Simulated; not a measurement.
# How many bands does the GW gap of ZrSiO4 (I4_1/a) need?

Aim: see how the G0W0 gap of ZrSiO4 (I4_1/a) on LDA moves with empty bands and screening cutoff, and what each rung costs.

Main program and level: unnamed code; G0W0 on LDA, plane waves, PAW; PAW set soft_1.

### Step 1. Set-up

Symmetry: I4_1/a, No. 88, tetragonal system. Conventional cell: a = 4.734 Å, b = 4.734 Å, c = 10.510 Å, α = 90.00°, β = 90.00°, γ = 90.00°. Nearest to Zr lie 8 O at 2.14 to 2.27 Å. Nearest to Si lie 4 O at 1.66 Å. Nearest to O lie 1 Si at 1.66 Å and 2 Zr at 2.14 to 2.27 Å. Farther neighbours and most contacts between anions are not listed.

Geometry: measured cell, ions relaxed with LDA. The runs that relaxed it are not among those shown.

### Step 2. 106 empty bands, screening to 54 eV

G0W0 replaces the xc potential by the self-energy, built once from these orbitals. Only a window of levels is corrected, while the sums run over the empty bands that the input names. This step takes PAW set soft_1 files.

input.yaml

```yaml
crystal:
  lattice:
    - [-2.367, 2.367, 5.255]
    - [2.367, -2.367, 5.255]
    - [2.367, 2.367, -5.255]
  atoms:
    - { symbol: Zr, position: [0.5, 0.5, 0.0] }
    - { symbol: Zr, position: [0.25, 0.75, 0.5] }
    - { symbol: Si, position: [0.0, 0.0, 0.0] }
    - { symbol: Si, position: [0.75, 0.25, 0.5] }
    - { symbol: O, position: [0.2361083214, 0.3372749284, 0.418082144] }
    - { symbol: O, position: [0.0872749284, 0.1691927844, 0.601166607] }
    - { symbol: O, position: [0.9191927844, 0.8180261774, 0.581917856] }
    - { symbol: O, position: [0.5680261774, 0.4861083214, 0.398833393] }
    - { symbol: O, position: [0.5138916786, 0.9127250716, 0.081917856] }
    - { symbol: O, position: [0.6627250716, 0.0808072156, 0.898833393] }
    - { symbol: O, position: [0.8308072156, 0.4319738226, 0.918082144] }
    - { symbol: O, position: [0.1819738226, 0.7638916786, 0.101166607] }
kpoints:
  mp_grid: { grid: [4, 4, 4] }
hamiltonian:
  xc: lda
  pseudopotentials: { kind: paw, paw: { folder: soft_1 }, xc_functional: pbe }
scf:
  occupations: { method: fixed }
gw:
  n_empty_bands: 106
  ecut_chi: 54
  qp_bands: [v4, c4]
  qp_kpoints: band_edges
  screening: { model: contour_deformation }
```

Run with:

```sh
$ dft run input.yaml --threads 3 --pin off --max-ram 92160MiB --backend cuda --events-out ev --progress --plain --runs-dir out --devices 1 --max-vram 13GiB
```

Numbers of over 12 decimals in the logs are rounded to 6 here.

The log of the run:

```text
GPUs: using 1 of 1 available (devices: 1).
Engine: dft, x86_64-unknown-linux-gnu
Pseudopotentials: kind: paw
Pseudopotential: Zr, paw, valence charge 12, recommended cutoff 420 eV (normal), soft_1/Zr.paw
Pseudopotential: Si, paw, valence charge 4, recommended cutoff 420 eV (normal), soft_1/Si.paw
Pseudopotential: O, paw, valence charge 6, recommended cutoff 420 eV (normal), soft_1/O.paw
Functional definition: SPW92
  exchange = slater_x
  correlation = pw_c
device memory: the entry about to start is reckoned to put 3.6 GiB on a device that reports 58.2 GiB free (of which the cap on the GPU budget leaves the run 13.0 GiB)
GPU FFT provider: cuFFT
GPU libraries: cuBLAS 13.8.2, cuFFT 12.4.0, cuSOLVER 12.3.4
Crystal: 12 atoms, lattice volume = 117.769 Å³
Basis set: ecut = 420 eV, 2273 PW (Γ)
Bands: 52, of which v1, the nominal top of the filled ones, is band 40 counted from 1 (39 counted from 0)
Symmetry: 8 space group operations
Space group: I41/a (ITA 88), of the structure as read, at distance tolerance 4.9e-5 Å
k-points: 14 of 64
Non-local potential: Zr, projectors of the file, l = 0: 3, l = 1: 2, l = 2: 2, l = 3: 1
Non-local potential: Si, projectors of the file, l = 0: 2, l = 1: 2, l = 2: 1
Non-local potential: O, projectors of the file, l = 0: 2, l = 1: 2, l = 2: 1
PAW form: soft (Blöchl's): semilocal exchange-correlation on the pseudo side does not see the compensation charge
PAW frozen core: Zr, regenerated for the run's functional, and the local potential with it (the file was generated under x = pbe(κ = 0.804, μ = 0.219515), c = pbe(β = 0.066725))
PAW frozen core: Si, regenerated for the run's functional, and the local potential with it (the file was generated under x = pbe(κ = 0.804, μ = 0.219515), c = pbe(β = 0.066725))
PAW frozen core: O, regenerated for the run's functional, and the local potential with it (the file was generated under x = pbe(κ = 0.804, μ = 0.219515), c = pbe(β = 0.066725))
PAW one-centre angular grid: Zr, 590 points (default); XC on 64 Gauss nodes
PAW one-centre angular grid: Si, 110 points (default); XC on 64 Gauss nodes
PAW one-centre angular grid: O, 110 points (default); XC on 64 Gauss nodes
Initial density: superposition of atomic densities (chi_scale 0.1, normalization cell, long waves kept (reshape's long-wave potential 0.02 eV rms))
Initial wavefunctions: pseudopotential atomic-orbital guess
GPU buffer pool allocated for 91125 grid points (all kernels)
GPU transforms: local potential and band sums: pruned to the plane-wave sphere, on 45×45×45
Functional: x = slater, c = lda
SCF iter   1: F=—  HF=-13835.784551 eV  |F-HF|=—  |Δ(HF+E_count)|=         —  Δρ=8.39e-2  dr2=9.88e0  ethr=3.10e-3  ⟨swp⟩=4.6  Hψ=2537  notcnv=0  defer=139
preconditioner: auto → Resta (q_TF=auto, 2.558 Å⁻¹)  ε∞=4.4  [insulator: Δε(μ)=4.003 eV  Ē_g=16.148 eV  n_scr=32 (ndim 8)  ℏωp=29.8 eV  f_vac=0.000  ε∞_Penn≈4.4]
SCF iter   2: F=—  HF=-13833.446029 eV  |F-HF|=—  |Δ(HF+E_count)|=    2.34e0  Δρ=3.99e-2  dr2=1.97e0  ethr=3.10e-3  ⟨swp⟩=2.1  Hψ=1305  notcnv=0  defer=127
SCF iter   3: F=—  HF=-13832.984764 eV  |F-HF|=—  |Δ(HF+E_count)|=   4.61e-1  Δρ=1.48e-2  dr2=2.48e-1  ethr=2.46e-3  ⟨swp⟩=2.3  Hψ=1040  notcnv=0  defer=128
SCF iter   4: F=—  HF=-13832.933891 eV  |F-HF|=—  |Δ(HF+E_count)|=   5.09e-2  Δρ=4.64e-3  dr2=1.46e-2  ethr=3.10e-4  ⟨swp⟩=2.0  Hψ=1108  notcnv=0  defer=140
SCF iter   5: F=—  HF=-13832.932709 eV  |F-HF|=—  |Δ(HF+E_count)|=   1.18e-3  Δρ=5.53e-4  dr2=4.60e-4  ethr=1.83e-5  ⟨swp⟩=2.1  Hψ=1036  notcnv=0  defer=140
SCF iter   6: F=—  HF=-13832.932737 eV  |F-HF|=—  |Δ(HF+E_count)|=   2.81e-5  Δρ=1.60e-4  dr2=3.27e-5  ethr=5.75e-7  ⟨swp⟩=2.0  Hψ=1022  notcnv=0  defer=138
SCF iter   7: F=—  HF=-13832.932732 eV  |F-HF|=—  |Δ(HF+E_count)|=   5.25e-6  Δρ=2.26e-5  dr2=4.99e-7  ethr=4.08e-8  ⟨swp⟩=2.3  Hψ=1191  notcnv=0  defer=106
SCF iter   8: F=-13832.932732 eV  HF=-13832.932732 eV  |F-HF|=1.41e-9  |Δ(HF+E_count)|=   5.05e-8  Δρ=3.09e-6  dr2=9.54e-9  ethr=1.25e-10  ⟨swp⟩=12.2  Hψ=3295  notcnv=0
SCF 1 converged in 8 iterations: F = -13832.932732 eV  dr2 = 9.54e-9
  greatest PAW one-centre occupation: 0.994 electrons in one spin orbital (limit 2), on the Zr atom at site 1 (counted from 0), in its partial waves of l = 0
device memory: the entry about to start is reckoned to put 4.5 GiB on a device that reports 58.1 GiB free (of which the cap on the GPU budget leaves the run 13.0 GiB)
NSCF: frozen V_eff on 14 k-points
the band table was solved once the SCF had ended and its energy, with any forces and stress, was formed, with the checks that follow a solve (2952 applications of the Hamiltonian). They found nothing against the state; the energy, forces and stress were not computed again (output.eigenvalues in the input reference)
device memory: the entry about to start is reckoned to put 3.9 GiB on a device that reports 58.1 GiB free (of which the cap on the GPU budget leaves the run 13.0 GiB)
NSCF: frozen V_eff on 14 k-points
G₀W₀ screening: q 1/14
[... further progress lines ...]
device memory: the entry about to start is reckoned to put 1.0 GiB on a device that reports 43.8 GiB free (of which the cap on the GPU budget leaves the run 13.0 GiB)
NSCF: frozen V_eff on 1 k-points
device memory: the entry about to start is reckoned to put 1.0 GiB on a device that reports 43.8 GiB free (of which the cap on the GPU budget leaves the run 13.0 GiB)
NSCF: frozen V_eff on 1 k-points
SCF converged after 8 iterations
Free energy (F): -13832.932732 eV
Harris-Foulkes:  -13832.932732 eV  (|F-HF|=1.41e-9)
Internal energy: -13832.932732 eV  (E = F + TS)
E sigma→0 (E₀):  -13832.932732 eV
Fermi energy:    9.749358 eV
--- Per-component energies (eV) ---
  E_band       = -146.649630
  E_kinetic    = 2079.865015
  E_local      = -3610.702952  (includes V_loc(G=0)·N_el)
  E_nonlocal   = 631.061188
  E_hartree    = 1252.737659
  E_xc         = -989.865940
  E_vxc        = -1195.250877  (∫ρ·V_xc dr)
  E_paw        = -7904.016226  (= ΣΔE_a)
  E_vpaw       = -557.101702  (= ΣTr[D̂ρ^β])
  E_aug_tail   = 0.006592  (compensation charges beyond the density's cutoff)
  E_ewald      = -5293.702901
  E_core_change = 1.684834  (= ΣΔE_core)
  E_smearing   = -0.000000  (= −TS)
  E_closure    = 0.000000  (closes the sum)
  Σ components = -13832.932732   (vs F -13832.932732, Δ=0.00e0)
--- Band table (eV; the first three rows and the last of 14) ---
  k-point 0: bands = [... 36 lower, 8.9070, 9.3545, 9.7494, 9.7494, 14.0488, 14.6658, 15.6024, 15.6502, ... 8 higher]
  k-point 1: bands = [... 36 lower, 8.7610, 9.1254, 9.2407, 9.2693, 14.0949, 14.3670, 15.0894, 15.2975, ... 8 higher]
  k-point 2: bands = [... 36 lower, 9.0716, 9.0716, 9.2300, 9.2300, 14.0388, 14.0388, 14.9396, 14.9396, ... 8 higher]
  k-point 13: bands = [... 36 lower, 8.9864, 8.9864, 9.6264, 9.6264, 14.2739, 14.2739, 15.5236, 15.5236, ... 8 higher]
--- G₀W₀: contour deformation, 5 samples at zero and on the imaginary axis and 1 off it, 64 q-points, 106 empty bands' worth ---
  eigenvalues of the whole cell's RPA ε∞ on this k-mesh (on a slab, of 1 + 4πα/V) = 4.4954, 4.5454, 4.5454; static W/v taken at q = 0 is 0.220682
  gw.qp_kpoints: band_edges: 14 of 14 stored k-points solved, in 1 pass; an edge of the gap read off the rows below is read off those points alone
    ik  band        ε_KS         Σx   Σc(E_QP)       V_xc       Z   E_QP_lin       E_QP  E_QP is
     0    37      8.9070   -25.9234     5.0958   -20.4601  0.7734     8.5379     8.5396  root
     0    38      9.3545   -26.8921     5.0087   -21.6439  0.7828     9.1144     9.1150  root
     0    39      9.7494   -26.7169     5.0551   -21.4033  0.7800     9.4901     9.4908  root
     0    40      9.7494   -26.7169     5.0551   -21.4033  0.7800     9.4901     9.4908  root
     0    41     14.0488   -11.2467    -4.9143   -18.1099  0.8059    16.0455    15.9977  root
     0    42     14.6658   -11.8995    -4.9396   -18.8208  0.7995    16.7030    16.6476  root
     0    43     15.6024   -13.4465    -4.7703   -20.2642  0.7968    17.7089    17.6499  root
     0    44     15.6502   -12.4244    -4.7205   -19.1456  0.8021    17.7051    17.6508  root
     1    37      8.7610   -25.9538     5.1393   -20.4072  0.7730     8.3516     8.3537  root
     1    38      9.1254   -26.2053     5.0805   -20.7942  0.7760     8.7934     8.7947  root
     1    39      9.2407   -26.5286     5.0118   -21.2332  0.7797     8.9562     8.9571  root
     1    40      9.2693   -25.7799     4.8919   -20.5908  0.7776     8.9712     8.9722  root
     1    41     14.0949   -11.7413    -4.7270   -18.4058  0.8051    16.0788    16.0325  root
     1    42     14.3670   -11.4536    -4.9189   -18.3236  0.8035    16.3685    16.3182  root
     1    43     15.0894   -12.3359    -4.7881   -19.1052  0.8070    17.1188    17.0706  root
     1    44     15.2975   -12.1034    -4.8882   -19.0023  0.8070    17.3595    17.3082  root
     2    37      9.0716   -26.2950     5.1470   -20.7945  0.7754     8.7165     8.7180  root
     2    38      9.0716   -26.2950     5.1470   -20.7945  0.7754     8.7165     8.7180  root
     2    39      9.2300   -26.1726     4.9813   -20.8906  0.7778     8.9283     8.9293  root
     2    40      9.2300   -26.1726     4.9813   -20.8906  0.7778     8.9283     8.9293  root
     2    41     14.0388   -11.3584    -4.7780   -18.0598  0.8070    16.0075    15.9623  root
     2    42     14.0388   -11.3584    -4.7780   -18.0598  0.8070    16.0075    15.9623  root
     2    43     14.9396   -11.6392    -4.8368   -18.4263  0.8117    16.9347    16.8899  root
     2    44     14.9396   -11.6392    -4.8368   -18.4263  0.8117    16.9347    16.8899  root
[...]
13    37      8.9864   -26.0752     4.8889   -20.9283  0.7797     8.7276     8.7283  root
    13    38      8.9864   -26.0752     4.8889   -20.9283  0.7797     8.7276     8.7283  root
    13    39      9.6264   -26.5540     5.0593   -21.2123  0.7783     9.3431     9.3440  root
    13    40      9.6264   -26.5540     5.0593   -21.2123  0.7783     9.3431     9.3440  root
    13    41     14.2739   -11.3737    -4.9834   -18.3245  0.8034    16.2926    16.2413  root
    13    42     14.2739   -11.3737    -4.9834   -18.3245  0.8034    16.2926    16.2413  root
    13    43     15.5236   -12.7292    -4.8534   -19.6351  0.8002    17.6343    17.5761  root
    13    44     15.5236   -12.7292    -4.8534   -19.6351  0.8002    17.6343    17.5761  root
```

It took 31 s on 1 × NVIDIA H100 80GB HBM3 (shared by 6 runs) with 3 threads of AMD EPYC 7R13 (Zen 3), shared host; peak memory 1.1 GiB.

This step gave:

* bands summed: 146
* RPA ε∞ on this mesh (eigenvalues): 4.495, 4.545, 4.545
* plane waves in the screening matrix: 107
* q-points in the mesh: 64
* G0W0 gap on the mesh: 6.399 eV
* k of the valence top: 0, 0, 0
* k of the conduction bottom: 0, 0.25, -0.5
* starting gap on the mesh: 4.231 eV
* Z at the valence top: 0.7800
* Z at the conduction bottom: 0.8096
* least direct G0W0 gap on the computed points: 6.507 eV

The gap on the mesh goes from 4.23 eV to 6.40 eV, a correction of +2.17 eV. Between the two edge states, bare exchange in place of the xc potential would open the gap by 12.05 eV, and correlation takes back 9.88 eV.

### Step 3. 300 empty bands, screening to 108 eV

Another rung: the empty bands reach about as high as the screening cutoff, so the two stay in balance.

input.yaml: that of step 2 with these lines changed.

```diff
@@ -26,4 +26,4 @@
 gw:
-  n_empty_bands: 106
-  ecut_chi: 54
+  n_empty_bands: 300
+  ecut_chi: 108
   qp_bands: [v4, c4]
```

The log of the run:

```text
GPUs: using 1 of 1 available (devices: 1).
[...]
GPU FFT provider: cuFFT
GPU libraries: cuBLAS 13.8.2, cuFFT 12.4.0, cuSOLVER 12.3.4
Crystal: 12 atoms, lattice volume = 117.769 Å³
Basis set: ecut = 420 eV, 2273 PW (Γ)
Bands: 52, of which v1, the nominal top of the filled ones, is band 40 counted from 1 (39 counted from 0)
Symmetry: 8 space group operations
[...]
k-points: 14 of 64
[...]
GPU buffer pool allocated for 91125 grid points (all kernels)
[...]
SCF iter   1: F=—  HF=-13835.784551 eV  |F-HF|=—  |Δ(HF+E_count)|=         —  Δρ=8.39e-2  dr2=9.88e0  ethr=3.10e-3  ⟨swp⟩=4.6  Hψ=2537  notcnv=0  defer=139
[...]
SCF iter   8: F=-13832.932732 eV  HF=-13832.932732 eV  |F-HF|=1.41e-9  |Δ(HF+E_count)|=   5.05e-8  Δρ=3.09e-6  dr2=9.54e-9  ethr=1.25e-10  ⟨swp⟩=12.2  Hψ=3295  notcnv=0
SCF 1 converged in 8 iterations: F = -13832.932732 eV  dr2 = 9.54e-9
[...]
NSCF: frozen V_eff on 14 k-points
[...]
G₀W₀ screening: q 1/14
[... further progress lines ...]
[...]
SCF converged after 8 iterations
Free energy (F): -13832.932732 eV
[...]
Internal energy: -13832.932732 eV  (E = F + TS)
E sigma→0 (E₀):  -13832.932732 eV
Fermi energy:    9.749358 eV
[...]
--- Band table (eV; the first three rows and the last of 14) ---
  k-point 0: bands = [... 36 lower, 8.9070, 9.3545, 9.7494, 9.7494, 14.0488, 14.6658, 15.6024, 15.6502, ... 8 higher]
  k-point 1: bands = [... 36 lower, 8.7610, 9.1254, 9.2407, 9.2693, 14.0949, 14.3670, 15.0894, 15.2975, ... 8 higher]
  k-point 2: bands = [... 36 lower, 9.0716, 9.0716, 9.2300, 9.2300, 14.0388, 14.0388, 14.9396, 14.9396, ... 8 higher]
  k-point 13: bands = [... 36 lower, 8.9864, 8.9864, 9.6264, 9.6264, 14.2739, 14.2739, 15.5236, 15.5236, ... 8 higher]
[...]
0    37      8.9070   -25.9234     4.8522   -20.4601  0.7658     8.2911     8.2959  root
     0    38      9.3545   -26.8921     4.7202   -21.6439  0.7749     8.8235     8.8265  root
     0    39      9.7494   -26.7169     4.7899   -21.4033  0.7711     9.2227     9.2257  root
     0    40      9.7494   -26.7169     4.7899   -21.4033  0.7711     9.2227     9.2257  root
     0    41     14.0488   -11.2467    -5.3291   -18.1099  0.8000    15.6116    15.5828  root
     0    42     14.6658   -11.8995    -5.3556   -18.8208  0.7929    16.2652    16.2316  root
     0    43     15.6024   -13.4465    -5.1999   -20.2642  0.7892    17.2551    17.2202  root
     0    44     15.6502   -12.4244    -5.1450   -19.1456  0.7953    17.2582    17.2263  root
[...]
13    41     14.2739   -11.3737    -5.4013   -18.3245  0.7973    15.8543    15.8235  root
    13    42     14.2739   -11.3737    -5.4013   -18.3245  0.7973    15.8543    15.8235  root
    13    43     15.5236   -12.7292    -5.2898   -19.6351  0.7932    17.1738    17.1396  root
    13    44     15.5236   -12.7292    -5.2898   -19.6351  0.7932    17.1738    17.1396  root
```

It took 36 s on 1 × NVIDIA H100 80GB HBM3 (shared by 6 runs) with 3 threads; peak memory 1.4 GiB.

This step gave:

- bands summed: 340
- RPA ε∞ on this mesh (eigenvalues): 4.412, 4.488, 4.488
- plane waves in the screening matrix: 297
- q-points in the mesh: 64
- G0W0 gap on the mesh: 6.259 eV
- k of the valence top: 0, 0, 0
- k of the conduction bottom: 0, 0.25, -0.5
- starting gap on the mesh: 4.231 eV
- Z at the valence top: 0.7711
- Z at the conduction bottom: 0.8039
- least direct G0W0 gap on the computed points: 6.357 eV

Against the run with 4×4×4 mesh, 106 empty bands, screening to 54 eV, PAW set soft_1 files, the gap moves by −0.14 eV.

### Step 4. 645 empty bands, screening to 180 eV

input.yaml: that of step 3 with these lines changed.

```diff
@@ -26,4 +26,4 @@
 gw:
-  n_empty_bands: 300
-  ecut_chi: 108
+  n_empty_bands: 645
+  ecut_chi: 180.0
   qp_bands: [v4, c4]
```

The log of the run:

```text
GPUs: using 1 of 1 available (devices: 1).
[...]
GPU FFT provider: cuFFT
GPU libraries: cuBLAS 13.8.2, cuFFT 12.4.0, cuSOLVER 12.3.4
Crystal: 12 atoms, lattice volume = 117.769 Å³
Basis set: ecut = 420 eV, 2273 PW (Γ)
Bands: 52, of which v1, the nominal top of the filled ones, is band 40 counted from 1 (39 counted from 0)
Symmetry: 8 space group operations
[...]
k-points: 14 of 64
[...]
0    44     15.6502   -12.4244    -5.3497   -19.1456  0.7932    17.0451    17.0215  root
[...]
13    41     14.2739   -11.3737    -5.5764   -18.3245  0.7955    15.6723    15.6483  root
    13    42     14.2739   -11.3737    -5.5764   -18.3245  0.7955    15.6723    15.6483  root
    13    43     15.5236   -12.7292    -5.4971   -19.6351  0.7910    16.9578    16.9323  root
    13    44     15.5236   -12.7292    -5.4971   -19.6351  0.7910    16.9578    16.9323  root
[key lines of the parts left out:]
SCF converged after 8 iterations
Free energy (F): -13832.932732 eV
Fermi energy:    9.749358 eV
```

Elapsed: 68 s, on 1 × NVIDIA H100 80GB HBM3 (shared by 6 runs) with 3 threads; peak memory 2.4 GiB; 2.1 min of CPU time.

This step gave:

```
bands summed                                 : 685
RPA ε∞ on this mesh (eigenvalues)            : 4.391, 4.454, 4.454
plane waves in the screening matrix          : 631
G0W0 gap on the mesh                         : 6.351 eV
k of the valence top                         : 0, 0, 0
k of the conduction bottom                   : 0, 0.25, -0.5
starting gap on the mesh                     : 4.231 eV
least direct G0W0 gap on the computed points : 6.445 eV
```

Against the run with 4×4×4 mesh, 300 empty bands, screening to 108 eV, PAW set soft_1 files, the gap moves by +0.09 eV.

[end of part 1 of 2]

[Paths, hosts, dates, memory and timing lines, banners, echoed tables and standing remarks are left out of the program output.]

[Logs are printed without paths, hosts, clocks, repeated set-up lines and the standing remarks that a program may print on its own settings, such as how far it seeks lower states.]

[Runs of the session that timed out or met a known fault of the program may be left out.]

[Cells called generated may have been cut or substituted from an entry of the Crystallography Open Database or the Materials Project.]

[Hosts, paths, dates, database ids (printed as entryN), source tags and the programs' standing remarks are cut or masked in the printed files.]
